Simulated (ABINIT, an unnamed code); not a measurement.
# Quasiparticle gap of Ca2H6Ru (Fm-3m) in ABINIT, part 2 of 3

Wanted: ground state, empty states, screening and self-energy for Ca2H6Ru (Fm-3m).

ABINIT 10.8.3; LDA and many-body steps on it, plane waves. Known limits of the many-body steps: not at the basis limit; no spin polarisation; d states lean on the start; no spin-orbit coupling; coarse k mesh.

So far. Step 2 (Ground state): The gap is indirect, with the least direct gap 0.006 eV higher.

## 3. Bands along the symmetry lines

Level of this step: DFT, LDA, plane waves, norm-conserving pseudopotentials (ABINIT).

Levels along a band path, at the cheap level, show where the edges lie and whether the meshes to come will hold them.

Input file run.abi:

```
acell 3*1.0 Angstrom
rprim 
  -0.000000000000 3.596686060000 3.596686060000
  3.596686060000 -0.000000000000 3.596686060000
  3.596686060000 3.596686060000 -0.000000000000
ntypat 3
znucl 20 1 44
natom 9
typat 1 1 2 2 2 2 2 2 3
xred 
  0.750000000000 0.750000000000 0.750000000000
  0.250000000000 0.250000000000 0.250000000000
  0.762900690000 0.762900690000 0.237099310000
  0.237099310000 0.762900690000 0.237099310000
  0.762900690000 0.237099310000 0.237099310000
  0.237099310000 0.237099310000 0.762900690000
  0.762900690000 0.237099310000 0.762900690000
  0.237099310000 0.762900690000 0.762900690000
  0.000000000000 0.000000000000 0.000000000000
pp_dirpath "pseudos"
pseudos "Ca.upf, H.upf, Ru.upf"
ecut 40
iscf -2
irdden 1
kptopt 0
nkpt 26
kpt 
  0.00000000 0.00000000 0.00000000
  0.12500000 0.00000000 0.12500000
  0.25000000 0.00000000 0.25000000
  0.37500000 0.00000000 0.37500000
  0.50000000 0.00000000 0.50000000
  0.53125000 0.06250000 0.53125000
  0.56250000 0.12500000 0.56250000
  0.59375000 0.18750000 0.59375000
  0.62500000 0.25000000 0.62500000
  0.37500000 0.37500000 0.75000000
  0.28125000 0.28125000 0.56250000
  0.18750000 0.18750000 0.37500000
  0.09375000 0.09375000 0.18750000
  0.00000000 0.00000000 0.00000000
  0.12500000 0.12500000 0.12500000
  0.25000000 0.25000000 0.25000000
  0.37500000 0.37500000 0.37500000
  0.50000000 0.50000000 0.50000000
  0.50000000 0.43750000 0.56250000
  0.50000000 0.37500000 0.62500000
  0.50000000 0.31250000 0.68750000
  0.50000000 0.25000000 0.75000000
  0.50000000 0.18750000 0.68750000
  0.50000000 0.12500000 0.62500000
  0.50000000 0.06250000 0.56250000
  0.50000000 0.00000000 0.50000000
istwfk *1
nband 28
nbdbuf 2
tolwfr 1e-08
nstep 40
prtwf 0
prtvol 0
indata_prefix "in"
outdata_prefix "out"
tmpdata_prefix "tmp"
```

Command:

```sh
$ OMP_NUM_THREADS=1 mpirun -n 4 abinit run.abi > log
```

Numbers of over 12 decimals in the logs are rounded to 6 here.

The log of the run:

```text
.Version 10.8.3 of ABINIT. v10.8.2 released Aug 2026.

 Symmetries : space group Fm -3 m (#225); Bravais cF (face-center cubic)
[... echo of the input left out ...]
== DATASET  1 ==================================================================
-   mpi_nproc: 4, omp_nthreads: 1 (-1 if OMP is not activated)

--- !DatasetInfo
iteration_state: {dtset: 1, }
dimensions: {natom: 9, nkpt: 26, mband: 28, nsppol: 1, nspinor: 1, nspden: 1, mpw: 7640, }
cutoff_energies: {ecut:  40.0, pawecutdg:  -1.0, }
electrons: {nelect:   4.20000000E+01, charge:   0.00000000E+00, occopt:   1.00000000E+00, tsmear:   1.00000000E-02, }

 Real(R)+Recip(G) space primitive vectors, cartesian coordinates (Bohr,Bohr^-1):
 R(1)=  0.0000000  6.7967516  6.7967516  G(1)= -0.0735646  0.0735646  0.0735646
 R(2)=  6.7967516  0.0000000  6.7967516  G(2)=  0.0735646 -0.0735646  0.0735646
 R(3)=  6.7967516  6.7967516  0.0000000  G(3)=  0.0735646  0.0735646 -0.0735646
 Unit cell volume ucvol=  6.2796320E+02 bohr^3
 Angles (23,13,12)=  6.00000000E+01  6.00000000E+01  6.00000000E+01 degrees

 getcut: wavevector=  0.0000  0.0000  0.0000  ngfft=  60  60  60
         ecut(hartree)=     40.000   => boxcut(ratio)=   2.19250

--- Pseudopotential description ------------------------------------------------
- Ca Generated using ONCVPSP code by D. R. Hamann
- 20.00000  10.00000  180309                  znucl, zion, pspdat
12 -1012 2 -1 1724                            pspcod,pspxc,lmax,lloc,mmax
     nproj     2     2     2
  pspatm : epsatm=   12.51424511
         --- l  ekb(1:nproj) -->
             0   10.026170    0.975458
             1    2.942990    0.445396
             2   -3.490458   -1.115963
 pspatm: atomic psp has been read  and splines computed

- H Generated using ONCVPSP code by D. R. Hamann
-  1.00000   1.00000  180309                  znucl, zion, pspdat
12 -1012 1 -1 1180                            pspcod,pspxc,lmax,lloc,mmax
     nproj     2     1     0
  pspatm : epsatm=    0.35439867
         --- l  ekb(1:nproj) -->
[...]
1   -0.275071
 pspatm: atomic psp has been read  and splines computed

- Ru Generated using ONCVPSP code by D. R. Hamann
- 44.00000  16.00000  180309                  znucl, zion, pspdat
12 -1012 2 -1 1548                            pspcod,pspxc,lmax,lloc,mmax
     nproj     2     2     2
  pspatm : epsatm=   20.30498890
         --- l  ekb(1:nproj) -->
[...]
pspatm: atomic psp has been read  and splines computed

--------------------------------------------------------------------------------

================================================================================
 prteigrs : about to open file out_EIG
 Non-SCF case, kpt    1 (  0.00000  0.00000  0.00000), residuals and eigenvalues=
  6.87E-09  1.89E-09  4.77E-09  6.33E-09  4.83E-09  7.76E-09  2.12E-09  3.75E-09
[...]
Non-SCF case, kpt   26 (  0.50000  0.00000  0.50000), residuals and eigenvalues=
[...]
-1.1163E-02  7.3400E-03  3.9699E-02  5.0221E-02  1.0442E-01  1.0442E-01
  1.3250E-01  1.5786E-01  1.5786E-01  2.4236E-01  2.8966E-01  3.2010E-01
[...]
--- !ResultsGS
iteration_state: {dtset: 1, }
comment   : Summary of ground state results
lattice_vectors:
- [ -0.0000000,   6.7967516,   6.7967516, ]
- [  6.7967516,  -0.0000000,   6.7967516, ]
- [  6.7967516,   6.7967516,  -0.0000000, ]
lattice_lengths: [   9.61206,    9.61206,    9.61206, ]
lattice_angles: [ 60.000,  60.000,  60.000, ] # degrees, (23, 13, 12)
lattice_volume:   6.2796320E+02
convergence: {deltae:  0.000E+00, res2:  0.000E+00, residm:  9.972E-09, diffor:  0.000E+00, }
etotal    :  -1.82149999E+02
entropy   :   0.00000000E+00
fermie    :   1.58071027E-01
cartesian_stress_tensor: null
pressure_GPa: null
xred      :
- [  7.5000E-01,   7.5000E-01,   7.5000E-01, Ca]
- [  2.5000E-01,   2.5000E-01,   2.5000E-01, Ca]
- [  7.6290E-01,   7.6290E-01,   2.3710E-01,  H]
- [  2.3710E-01,   7.6290E-01,   2.3710E-01,  H]
- [  7.6290E-01,   2.3710E-01,   2.3710E-01,  H]
- [  2.3710E-01,   2.3710E-01,   7.6290E-01,  H]
- [  7.6290E-01,   2.3710E-01,   7.6290E-01,  H]
- [  2.3710E-01,   7.6290E-01,   7.6290E-01,  H]
- [  0.0000E+00,   0.0000E+00,   0.0000E+00, Ru]
cartesian_forces: null
force_length_stats: {min: null, max: null, mean: null, }

 Integrated electronic density in atomic spheres:
 ------------------------------------------------
 Atom  Sphere_radius  Integrated_density
[...]
================================================================================

 ----iterations are completed or convergence reached----

 Mean square residual over all n,k,spin=   62.504E-10; max=  99.715E-10
 reduced coordinates (array xred) for    9 atoms
[...]
0.237099310000      0.762900690000      0.762900690000
       0.000000000000      0.000000000000      0.000000000000

 cartesian coordinates (angstrom) at end:
[...]
length scales=  1.889726125908  1.889726125908  1.889726125908 bohr
              =  1.000000000000  1.000000000000  1.000000000000 angstroms
 prteigrs : about to open file out_EIG
 Eigenvalues (hartree) for nkpt=  26  k points:
 kpt#   1, nband= 28, wtk=  1.00000, kpt=  0.0000  0.0000  0.0000 (reduced coord)
[...]
kpt#   2, nband= 28, wtk=  1.00000, kpt=  0.1250  0.0000  0.1250 (reduced coord)
[...]
kpt#   3, nband= 28, wtk=  1.00000, kpt=  0.2500  0.0000  0.2500 (reduced coord)
[...]
kpt#  25, nband= 28, wtk=  1.00000, kpt=  0.5000  0.0625  0.5625 (reduced coord)
[...]
0.33195    0.33866    0.38012    0.38161
 kpt#  26, nband= 28, wtk=  1.00000, kpt=  0.5000  0.0000  0.5000 (reduced coord)
[...]
-0.57973   -0.57261   -0.57261   -0.57188   -0.01116    0.00734    0.03970    0.05022
   0.10442    0.10442    0.13250    0.15786    0.15786    0.24236    0.28966    0.32010
   0.33477    0.33477    0.38222    0.38243

== END DATASET(S) ==============================================================
================================================================================

 -outvars: echo values of variables after computation  --------
            nband          28
             nkpt          26
          spgroup         225
 [... the other variables as echoed above ...]

 Calculation completed.
```

This step gave:

| Quantity | Value |
| --- | --- |
| gap | 2.292 eV |
| k of the valence top | 0.5, 0.25, 0.75 |
| k of the conduction bottom | 0.5, 0, 0.5 |
| least direct gap | 2.299 eV |

The gap is 2.292 eV, −0.002 eV from the run before at this level.

The electronic bands at the labelled points (eV, zero at the top of the highest filled band):

```csv
point,band 18,band 19,band 20,band 21,band 22,band 23,band 24,band 25
Γ,-1.80,-0.13,-0.13,-0.13,4.06,4.06,5.80,6.61
halfway,-1.63,-0.40,-0.07,-0.07,3.32,3.85,5.20,5.47
X,-1.46,-0.70,-0.01,-0.01,2.29,3.58,4.41,4.81
halfway,-1.37,-0.55,-0.02,-0.01,2.42,3.66,4.31,4.66
U,-1.16,-0.35,-0.05,-0.02,2.69,3.91,4.27,4.34
jump to K,-1.16,-0.35,-0.05,-0.02,2.69,3.91,4.27,4.34
halfway,-1.18,-0.23,-0.13,-0.10,3.71,3.88,4.85,5.34
Γ,-1.80,-0.13,-0.13,-0.13,4.06,4.06,5.80,6.61
halfway,-1.41,-0.23,-0.12,-0.12,3.95,3.95,5.26,5.70
L,-1.00,-0.29,-0.11,-0.11,3.94,3.94,4.17,4.80
halfway,-1.08,-0.16,-0.15,-0.06,3.11,3.99,4.37,4.43
W,-1.39,-0.16,-0.16,0.00,2.87,4.05,4.05,4.18
halfway,-1.42,-0.43,-0.04,0.00,2.54,3.74,4.25,4.53
X,-1.46,-0.70,-0.01,-0.01,2.29,3.58,4.41,4.81
```

## 4. Empty states on the mesh, 2×2×2 mesh, 188 bands

The sums over transitions need many empty states on a uniform mesh; this step solves for them.

Input file run.abi:

```
acell 3*1.0 Angstrom
rprim 
  -0.000000000000 3.596686060000 3.596686060000
  3.596686060000 -0.000000000000 3.596686060000
  3.596686060000 3.596686060000 -0.000000000000
ntypat 3
znucl 20 1 44
natom 9
typat 1 1 2 2 2 2 2 2 3
xred 
  0.750000000000 0.750000000000 0.750000000000
  0.250000000000 0.250000000000 0.250000000000
  0.762900690000 0.762900690000 0.237099310000
  0.237099310000 0.762900690000 0.237099310000
  0.762900690000 0.237099310000 0.237099310000
  0.237099310000 0.237099310000 0.762900690000
  0.762900690000 0.237099310000 0.762900690000
  0.237099310000 0.762900690000 0.762900690000
  0.000000000000 0.000000000000 0.000000000000
pp_dirpath "pseudos"
pseudos "Ca.upf, H.upf, Ru.upf"
ecut 40
ngkpt 2 2 2
nshiftk 1
shiftk 0 0 0
kptopt 1
chksymbreak 0
iscf -2
irdden 1
istwfk *1
nband 188
nbdbuf 16
tolwfr 1e-09
nstep 60
prtvol 0
indata_prefix "in"
outdata_prefix "out"
tmpdata_prefix "tmp"
```

The log of the run:

```text
.Version 10.8.3 of ABINIT. v10.8.2 released Aug 2026.

 Symmetries : space group Fm -3 m (#225); Bravais cF (face-center cubic)
[... echo of the input left out ...]
== DATASET  1 ==================================================================
-   mpi_nproc: 4, omp_nthreads: 1 (-1 if OMP is not activated)
-    --> not optimal distribution: autoparal keyword recommended in input file <--

--- !DatasetInfo
iteration_state: {dtset: 1, }
dimensions: {natom: 9, nkpt: 3, mband: 188, nsppol: 1, nspinor: 1, nspden: 1, mpw: 7640, }
cutoff_energies: {ecut:  40.0, pawecutdg:  -1.0, }
electrons: {nelect:   4.20000000E+01, charge:   0.00000000E+00, occopt:   1.00000000E+00, tsmear:   1.00000000E-02, }

 Real(R)+Recip(G) space primitive vectors, cartesian coordinates (Bohr,Bohr^-1):
 R(1)=  0.0000000  6.7967516  6.7967516  G(1)= -0.0735646  0.0735646  0.0735646
 R(2)=  6.7967516  0.0000000  6.7967516  G(2)=  0.0735646 -0.0735646  0.0735646
 R(3)=  6.7967516  6.7967516  0.0000000  G(3)=  0.0735646  0.0735646 -0.0735646
 Unit cell volume ucvol=  6.2796320E+02 bohr^3
 Angles (23,13,12)=  6.00000000E+01  6.00000000E+01  6.00000000E+01 degrees

 getcut: wavevector=  0.0000  0.0000  0.0000  ngfft=  60  60  60
         ecut(hartree)=     40.000   => boxcut(ratio)=   2.19250

--- Pseudopotential description ------------------------------------------------
- Ca Generated using ONCVPSP code by D. R. Hamann
- 20.00000  10.00000  180309                  znucl, zion, pspdat
12 -1012 2 -1 1724                            pspcod,pspxc,lmax,lloc,mmax
     nproj     2     2     2
  pspatm : epsatm=   12.51424511
         --- l  ekb(1:nproj) -->
             0   10.026170    0.975458
             1    2.942990    0.445396
             2   -3.490458   -1.115963
 pspatm: atomic psp has been read  and splines computed

- H Generated using ONCVPSP code by D. R. Hamann
-  1.00000   1.00000  180309                  znucl, zion, pspdat
12 -1012 1 -1 1180                            pspcod,pspxc,lmax,lloc,mmax
     nproj     2     1     0
  pspatm : epsatm=    0.35439867
         --- l  ekb(1:nproj) -->
[...]
1   -0.275071
 pspatm: atomic psp has been read  and splines computed

- Ru Generated using ONCVPSP code by D. R. Hamann
- 44.00000  16.00000  180309                  znucl, zion, pspdat
12 -1012 2 -1 1548                            pspcod,pspxc,lmax,lloc,mmax
     nproj     2     2     2
  pspatm : epsatm=   20.30498890
         --- l  ekb(1:nproj) -->
[...]
pspatm: atomic psp has been read  and splines computed

--------------------------------------------------------------------------------

================================================================================
 prteigrs : about to open file out_EIG
 Non-SCF case, kpt    1 (  0.00000  0.00000  0.00000), residuals and eigenvalues=
[...]
3.82E-04  7.07E-04  5.73E-04  2.65E-03
 -2.4299E+00 -1.3318E+00 -1.3318E+00 -1.3318E+00 -1.2649E+00 -1.2632E+00
 -5.7876E-01 -5.7876E-01 -5.7876E-01 -5.7318E-01 -5.7318E-01 -5.7318E-01
 -7.5072E-02  2.5898E-02  2.5898E-02  9.1845E-02  9.1845E-02  9.1845E-02
[...]
2.7571E+00  2.7571E+00  2.7571E+00  2.8903E+00  2.8903E+00  2.8904E+00
  2.9130E+00  2.9131E+00  2.9131E+00  2.9454E+00  2.9465E+00  2.9491E+00
  2.9559E+00  2.9733E+00
 prteigrs : prtvol=0 or 1, do not print more k-points.

--- !ResultsGS
iteration_state: {dtset: 1, }
comment   : Summary of ground state results
lattice_vectors:
- [ -0.0000000,   6.7967516,   6.7967516, ]
- [  6.7967516,  -0.0000000,   6.7967516, ]
- [  6.7967516,   6.7967516,  -0.0000000, ]
lattice_lengths: [   9.61206,    9.61206,    9.61206, ]
lattice_angles: [ 60.000,  60.000,  60.000, ] # degrees, (23, 13, 12)
lattice_volume:   6.2796320E+02
convergence: {deltae:  0.000E+00, res2:  0.000E+00, residm:  9.911E-10, diffor:  0.000E+00, }
etotal    :  -1.82149999E+02
entropy   :   0.00000000E+00
fermie    :   1.58071027E-01
cartesian_stress_tensor: null
pressure_GPa: null
xred      :
- [  7.5000E-01,   7.5000E-01,   7.5000E-01, Ca]
- [  2.5000E-01,   2.5000E-01,   2.5000E-01, Ca]
- [  7.6290E-01,   7.6290E-01,   2.3710E-01,  H]
- [  2.3710E-01,   7.6290E-01,   2.3710E-01,  H]
- [  7.6290E-01,   2.3710E-01,   2.3710E-01,  H]
- [  2.3710E-01,   2.3710E-01,   7.6290E-01,  H]
- [  7.6290E-01,   2.3710E-01,   7.6290E-01,  H]
- [  2.3710E-01,   7.6290E-01,   7.6290E-01,  H]
- [  0.0000E+00,   0.0000E+00,   0.0000E+00, Ru]
cartesian_forces: null
force_length_stats: {min: null, max: null, mean: null, }

 Integrated electronic density in atomic spheres:
 ------------------------------------------------
 Atom  Sphere_radius  Integrated_density
[...]
================================================================================

 ----iterations are completed or convergence reached----

 Mean square residual over all n,k,spin=   37.969E-11; max=  99.110E-11
 reduced coordinates (array xred) for    9 atoms
[...]
0.237099310000      0.762900690000      0.762900690000
       0.000000000000      0.000000000000      0.000000000000

 cartesian coordinates (angstrom) at end:
    1      5.395029     5.395029     5.395029
    2      1.798343     1.798343     1.798343
[...]
9      0.000000     0.000000     0.000000
 length scales=  1.889726125908  1.889726125908  1.889726125908 bohr
              =  1.000000000000  1.000000000000  1.000000000000 angstroms
 prteigrs : about to open file out_EIG
 Eigenvalues (hartree) for nkpt=   3  k points:
 kpt#   1, nband=188, wtk=  0.12500, kpt=  0.0000  0.0000  0.0000 (reduced coord)
[...]
2.70449    2.70449    2.70449    2.73020    2.73020    2.73020    2.75708    2.75708
   2.75708    2.89034    2.89035    2.89039    2.91299    2.91306    2.91310    2.94544
   2.94654    2.94906    2.95587    2.97328
 prteigrs : prtvol=0 or 1, do not print more k-points.

== END DATASET(S) ==============================================================
================================================================================

 -outvars: echo values of variables after computation  --------
            nband         188
             nkpt           3
          spgroup         225
 [... the other variables as echoed above ...]

 Calculation completed.
```

Numbers from this step:

| Property | Result |
| --- | --- |
| gap | 2.299 eV |
| k of the valence top | 0.5, 0.5, 0 |
| k of the conduction bottom | 0.5, 0.5, 0 |
| least direct gap | 2.299 eV |
| k points computed | 3 |
| lowest point of the top converged band, above the valence top | 69.9969 eV |

On this mesh the gap is 2.299 eV.

## 5. Screening, 2×2×2 mesh, 172 bands, screening to 176.9 eV

The RPA dielectric matrix is built and inverted for each q.

This step: RPA screening on LDA, plane waves, norm-conserving pseudopotentials.

run.abi: that of step 4 with these lines changed.

```diff
@@ -27,10 +27,11 @@
 chksymbreak 0
-iscf -2
-irdden 1
 istwfk *1
-nband 188
-nbdbuf 16
-tolwfr 1e-09
-nstep 60
-prtvol 0
+occopt 1
+irdwfk 1
+optdriver 3
+nband 172
+ecuteps 6.5
+inclvkb 2
+awtr 1
+symchi 1
 indata_prefix "in"
```

The log of the run:

```text
.Version 10.8.3 of ABINIT. v10.8.2 released Aug 2026.

 Symmetries : space group Fm -3 m (#225); Bravais cF (face-center cubic)
[... echo of the input left out ...]
== DATASET  1 ==================================================================
-   mpi_nproc: 4, omp_nthreads: 1 (-1 if OMP is not activated)

--- !DatasetInfo
iteration_state: {dtset: 1, }
dimensions: {natom: 9, nkpt: 3, mband: 172, nsppol: 1, nspinor: 1, nspden: 1, mpw: 7640, }
cutoff_energies: {ecut:  40.0, pawecutdg:  -1.0, }
electrons: {nelect:   4.20000000E+01, charge:   0.00000000E+00, occopt:   1.00000000E+00, tsmear:   1.00000000E-02, }

 SCREENING: Calculation of the susceptibility and dielectric matrices

 Based on a program developped by R.W. Godby, V. Olevano, G. Onida, and L. Reining.
 Incorporated in ABINIT by V. Olevano, G.-M. Rignanese, and M. Torrent.
.Using double precision arithmetic ; gwpc =  8

[... cell and pseudopotentials left out ...]
--------------------------------------------------------------------------------

 ==== K-mesh for the wavefunctions ====
 Number of points in the irreducible wedge :     3
[... list of points left out ...]
 Together with 48 symmetry operations and time-reversal symmetry
 yields     8 points in the full Brillouin Zone.

 ==== Q-mesh for the screening function ====
 Number of points in the irreducible wedge :     3
[... list of points left out ...]
 Together with 48 symmetry operations and time-reversal symmetry
 yields     8 points in the full Brillouin Zone.

 setmesh: FFT mesh size selected  =    40x   40x   40
          total number of points  =        64000

 vcoul_init : cutoff-mode = AUXILIARY_FUNCTION
 q-points for optical limit:   1
     1)      0.000010    0.000020    0.000030

- screening: taking advantage of time-reversal symmetry
- Maximum band index for partially occupied states nbvw = 21
- Remaining bands to be divided among processors   nbcw = 151
- Number of bands treated by each node ~37

 Number of electrons calculated from density =   42.0000; Expected =   42.0000
 average of density, n =  0.066883
 r_s =    1.5283
 omega_plasma =   24.9467 [eV]

 calculating chi0 at frequencies [eV] :
  1    0.000000E+00    0.000000E+00
  2    0.000000E+00    2.494670E+01

--------------------------------------------------------------------------------
  q-point number  1        q = ( 0.000000, 0.000000, 0.000000) [r.l.u.]
--------------------------------------------------------------------------------
[... chi0 elements left out ...]
 For q-point:  0.000010 0.000020 0.000030
  dielectric constant =   5.1081
  dielectric constant without local fields =   6.1288

  Average fulfillment of the sum rule on Im[epsilon] for q-point    1 :     70.27  [%]
[... wings left out ...]
  q-point number  2        q = ( 0.500000, 0.000000, 0.000000) [r.l.u.]
--------------------------------------------------------------------------------
[... chi0 elements left out ...]
  Average fulfillment of the sum rule on Im[epsilon] for q-point    2 :     74.64  [%]

 [... 1 further q-points ...]
```

This step gave:

```yaml
eps_infinity_with_local_fields_on_this_mesh_along_the_program_s_q_direction: 5.108
the_same_without_local_fields: 6.129
plasma_frequency: 24.95 eV
plane_waves_in_the_screening_matrix: 531
```

Local fields lower ε∞ by 17 %. On a Γ-centred mesh this coarse the value itself is usually too large, while a short band sum pulls it down.

(Part 2 of 3 ends here.)

[Paths, hosts, dates, memory and timing lines, banners, echoed tables and standing remarks are left out of the program output.]

[Logs are printed without paths, hosts, clocks, repeated set-up lines and the standing remarks that a program may print on its own settings, such as how far it seeks lower states.]

[Runs of the session that timed out or met a known fault of the program may be left out.]

[Hosts, paths, dates, database ids (printed as entryN), source tags and the programs' standing remarks are cut or masked in the printed files.]

[G0W0 gaps are taken among the corrected bands and points alone; a level outside them can change the order at an edge.]

[Where the unnamed code stands beside ABINIT at settings called matched, ABINIT's density can come from a denser mesh and the files from another edition; pairs whose starting gaps differed by over 0.03 eV were left out, so agreement reads better than it is.]
